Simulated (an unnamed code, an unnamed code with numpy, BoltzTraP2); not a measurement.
**How the level of theory moves the band edges of MnI2**

Aim: how much do the gap and the masses of MnI2 depend on the level of theory, and what does each level cost?

Calculated with the unnamed code; DFT PBEsol, scalar-relativistic, plane waves, PAW, in the first sound run; inputs show where later runs differ.

Report form: the programs' logs are mostly left out.

The database entry behind the starting cell has ideal inner coordinates that were not refined, so it need not match the best structure at ambient conditions.

### Step 1. Set-up

The structure is trigonal, space group P-3m1 (No. 164). The conventional cell has a = 4.160 Å, b = 4.160 Å, c = 6.820 Å, α = 90.00°, β = 90.00°, γ = 120.00°. Nearest to Mn lie 6 I at 2.95 Å. Nearest to I lie 3 Mn at 2.95 Å. Farther neighbours and most contacts between anions are not listed.

### Step 2. Run at the given cell

The cell keeps its given size, so that the results do not carry the functional's error in volume. The ions relax in it.

File input.yaml:

```yaml
crystal:
  lattice:
    - [4.16, 0.0, 0.0]
    - [-2.08, 3.602666, 0.0]
    - [0.0, 0.0, 6.82]
  atoms:
    - { symbol: Mn, position: [0.0, 0.0, 0.0], spin: 4.93 }
    - { symbol: I, position: [0.333333, 0.666667, 0.25] }
    - { symbol: I, position: [0.666667, 0.333333, 0.75] }
kpoints:
  mp_grid: { grid: [9, 9, 4] }
hamiltonian:
  xc: pbesol
scf:
  occupations: { method: gaussian, width: 0.02 }
output:
  forces: true
  stress: true
  eigenvalues: true
  populations: true
  write_density: true
  write_potential: true
  elf: true
  volumetric_format: npy
magnetization:
  spin_polarized: true
relax:
  adjacent_minimum: "off"
  f_tol: 0.001
  max_steps: 60
```

The run is started by

```
$ dft run input.yaml --threads 2 --pin off --max-ram 5120MiB --backend cpu --events-out ev --progress --plain --runs-dir out
```

Elapsed: 13 s, on 2 threads of AMD EPYC 9R45, shared host; peak memory 0.62 GiB.

Relaxation path:

```csv
step,energy less that of the first step (eV),largest force component (eV/Å)
1,0.0000,0.5328
2,-0.0313,0.3937
3,-0.0579,0.0534
4,-0.0584,0.0038
5,-0.0585,0.0004
```

The run keeps the 12 symmetry operations that it works with, so distortions that break them were not tested.

The atoms that moved most (Å):

```csv
atom,dx,dy,dz,length
I2,0.000,0.000,-0.107,0.107
I3,0.000,0.000,0.107,0.107
```

The relaxed structure:

```cif
data_structure
_symmetry_space_group_name_H-M 'P 1'
_symmetry_Int_Tables_number 1
_cell_length_a 4.1600
_cell_length_b 4.1600
_cell_length_c 6.8200
_cell_angle_alpha 90.000
_cell_angle_beta 90.000
_cell_angle_gamma 120.000
_cell_volume 102.21
loop_
_atom_site_label
_atom_site_type_symbol
_atom_site_fract_x
_atom_site_fract_y
_atom_site_fract_z
_atom_site_occupancy
Mn1 Mn 0.00000 0.00000 0.00000 1
I2 I 0.33333 0.66667 0.23428 1
I3 I 0.66667 0.33333 0.76572 1
```

This step gave:

* free energy: -18734.3347 eV
* magnetization: 5.000 μB
* absolute magnetization: 5.000 μB
* site moments: 4.432, 0.1045, 0.1045 μB
* pressure: -0.8940 GPa
* energy per atom: -6244.7782 eV
* volume per atom: 34.07 Å³
* gap by spin: 2.657, 1.805 eV
* VBM k: 0, 0, -0.5
* CBM k: 0, 0.4444, 0
* gap on the ground-state mesh: 1.046 eV
* direct gap on the ground-state mesh: 1.159 eV

The relaxation ends 19 meV an atom lower, with a largest force component of 3.8e-4 eV/Å.

### Step 3. Curvature at the band edges

The curvature is taken from levels at small steps around each extremum, in 13 directions and at two step lengths.

File input.yaml:

```yaml
crystal:
  lattice:
    - [4.1600001849, 0.0, 0.0]
    - [-2.0800000925, 3.6026658399, 0.0]
    - [0.0, 0.0, 6.82]
  atoms:
    - { symbol: Mn, position: [0.0, 0.0, 0.0], spin: 4.88 }
    - { symbol: I, position: [0.3333333333, 0.6666666667, 0.2342770338], spin: 0.11 }
    - { symbol: I, position: [0.6666666667, 0.3333333333, 0.7657229662], spin: 0.11 }
kpoints:
  mp_grid: { grid: [9, 9, 4] }
hamiltonian:
  xc: pbesol
scf:
  occupations: { method: gaussian, width: 0.01 }
  n_extra_bands: 9
output:
  eigenvalues: true
  populations: true
  eigenstates:
    kpoints:
      - [0.0, -0.5, 0.0]
      - [0.005296677, -0.502648338, 0.0]
      - [0.0, -0.495412943, 0.0]
      - [0.0, -0.5, 0.008683494]
      - [0.003745316, -0.498629119, 0.0]
      - [0.003745316, -0.505116197, 0.0]
      - [0.003745316, -0.501872658, 0.006140157]
      - [0.003745316, -0.501872658, -0.006140157]
      [... 257 more points cut here ...]
magnetization:
  spin_polarized: true
checkpoint:
  read: start.run
  write: ck
  compress: false
  write_wavefunctions: false
  write_every: 100000
```

It took 9.5 s on 2 threads; peak memory 1 GiB; 19 s of CPU time.

This step gave:

```yaml
gap: 1.036 eV
least_direct_gap_at_the_extrema: 1.149 eV
```

Principal masses from central differences at 0.008 and 0.03 1/Å; none where several bands meet, where no mass tensor could be fitted or where the gap at the point is too small for a parabola. Band extrema:

```csv
band,point,k1,k2,k3,valleys in the zone,degeneracy,E - E_VBM (eV),direct gap there (eV),m1 (m_e),m2 (m_e),m3 (m_e),DOS mass of one valley (m_e),conductivity mass (m_e),non-parabolicity (1/eV)
conduction,M,0,-0.5,0,3,1,1.036,1.149,0.457,3.77,21.3,3.32,1.2,-
conduction,L,0,-0.5,-0.5,3,1,1.044,1.374,-,-,-,-,-,-
conduction,A,0,0,-0.5,1,2,1.296,1.296,-,-,-,-,-,-
valence,A,0,0,-0.5,1,2,0,1.296,-,-,-,-,-,-
valence,M,0,-0.5,0,3,1,-0.1124,1.149,-,-,-,-,-,-
```

The refined gap is 1.036 eV, 9 meV under the value on the ground-state mesh, which misses an extremum. Spin–orbit coupling is left out, and with these heavy atoms it can move the edges and change the masses.

### Step 4. Ground state, r2SCAN

The same cell under r2SCAN, with the cutoff that its files recommend.

This step: DFT r2SCAN, scalar-relativistic, plane waves, PAW (unnamed code).

input.yaml, the sections that differ from step 3:

```yaml
hamiltonian:
  xc: r2scan
scf:
  occupations: { method: gaussian, width: 0.01 }
output:
  forces: true
  stress: true
  eigenvalues: true
  populations: true
# crystal, kpoints, magnetization: as in step 3
# checkpoint: removed
```

Wall time 9.3 s (2 threads); peak memory 0.85 GiB; 18 s of CPU time.

This step gave:

```yaml
free_energy: -18962.5115 eV
absolute_magnetization: 5.006 μB
site_moments: 4.548, 0.08541, 0.08541 μB
pressure: 1.181 GPa
energy_per_atom: -6320.8372 eV
gap_by_spin: 3.252, 2.673 eV
gap_on_the_ground_state_mesh: 2.083 eV
direct_gap_on_the_ground_state_mesh: 2.195 eV
```

At this level the gap is 2.08 eV on the k-mesh of the self-consistent run, which can miss the band edges. The cell carries a net spin moment of 5.00 μB and an absolute one of 5.01 μB.

### Step 5. Effective masses, r2SCAN

File input.yaml:

```yaml
crystal:
  lattice:
    - [4.1600001849, 0.0, 0.0]
    - [-2.0800000925, 3.6026658399, 0.0]
    - [0.0, 0.0, 6.82]
  atoms:
    - { symbol: Mn, position: [0.0, 0.0, 0.0], spin: 5.0 }
    - { symbol: I, position: [0.3333333333, 0.6666666667, 0.2342770338] }
    - { symbol: I, position: [0.6666666667, 0.3333333333, 0.7657229662] }
kpoints:
  mp_grid: { grid: [9, 9, 4] }
hamiltonian:
  xc: r2scan
scf:
  occupations: { method: gaussian, width: 0.01 }
  n_extra_bands: 9
output:
  eigenvalues: true
  populations: true
  eigenstates:
    kpoints:
      - [0.0, -0.5, 0.0]
      - [0.005296677, -0.502648338, 0.0]
      - [0.0, -0.495412943, 0.0]
      - [0.0, -0.5, 0.008683494]
      - [0.003745316, -0.498629119, 0.0]
      - [0.003745316, -0.505116197, 0.0]
      - [0.003745316, -0.501872658, 0.006140157]
      - [0.003745316, -0.501872658, -0.006140157]
      [... 151 more points cut here ...]
magnetization:
  spin_polarized: true
checkpoint:
  read: start.run
  write: ck
  compress: false
  write_wavefunctions: false
  write_every: 100000
```

Run time: 13 s. Hardware: 2 threads; peak memory 1 GiB; 25 s of CPU time.

Numbers from this step:

```yaml
gap: 2.071 eV
least_direct_gap_at_the_extrema: 2.183 eV
```

Principal masses from central differences at 0.008 and 0.03 1/Å; none where several bands meet, where no mass tensor could be fitted or where the gap at the point is too small for a parabola. Band extrema:

```csv
band,point,k1,k2,k3,valleys in the zone,degeneracy,E - E_VBM (eV),direct gap there (eV),m1 (m_e),m2 (m_e),m3 (m_e),DOS mass of one valley (m_e),conductivity mass (m_e),non-parabolicity (1/eV)
conduction,M,0,-0.5,0,3,1,2.071,2.183,0.423,2.91,10.9,2.38,1.07,-
conduction,A,0,0,-0.5,1,2,2.41,2.41,-,-,-,-,-,-
valence,A,0,0,-0.5,1,2,0,2.41,-,-,-,-,-,-
```

The gap goes from 1.04 eV at the first level to 2.07 eV.

### Step 6. The levels side by side

This step: a comparison of the levels above (unnamed code with numpy post-processing).

Conductivity masses. Electrons: thermal values at 300 K, over all valleys and branches. Holes: thermal values at 300 K, over all valleys and branches. CPU times add up the ground-state, band and mass runs of each level on shared hosts; where the first level's ground state is a relaxation, they do not compare like with like.

```csv
level,gap (eV),VBM,CBM,electron conductivity mass (mₑ),hole conductivity mass (mₑ),CPU (s)
"PBEsol, PAW",1.036,A,M,1.52,1.06,68
"r2SCAN, PAW",2.071,A,M,1.32,1.07,83
```

### Step 7. Outcome

| Property | Result |
| --- | --- |
| PBEsol, PAW | gap 1.04 eV, A to M, electron conductivity mass 1.52 mₑ |
| r2SCAN, PAW | gap 2.07 eV, A to M, electron conductivity mass 1.32 mₑ |

What this shows: The electron mass spans 1.3 to 1.5 mₑ. At the common cell the levels leave pressures from -0.9 to 1.2 GPa; each relaxed on its own would give another gap. Every level here is semilocal, and such functionals tend to give gaps that are too small, so their spread is no measure of the error. All levels share one cell, so the differences come from the level of theory, with the cutoffs and files that go with it.

[Launcher and loader lines and one remark on files are left out of these logs.]

[Logs are printed without paths, hosts, clocks, repeated set-up lines and the standing remarks that a program may print on its own settings, such as how far it seeks lower states.]

[Hosts, paths, dates, database ids (printed as entryN), source tags and the programs' standing remarks are cut or masked in the printed files.]
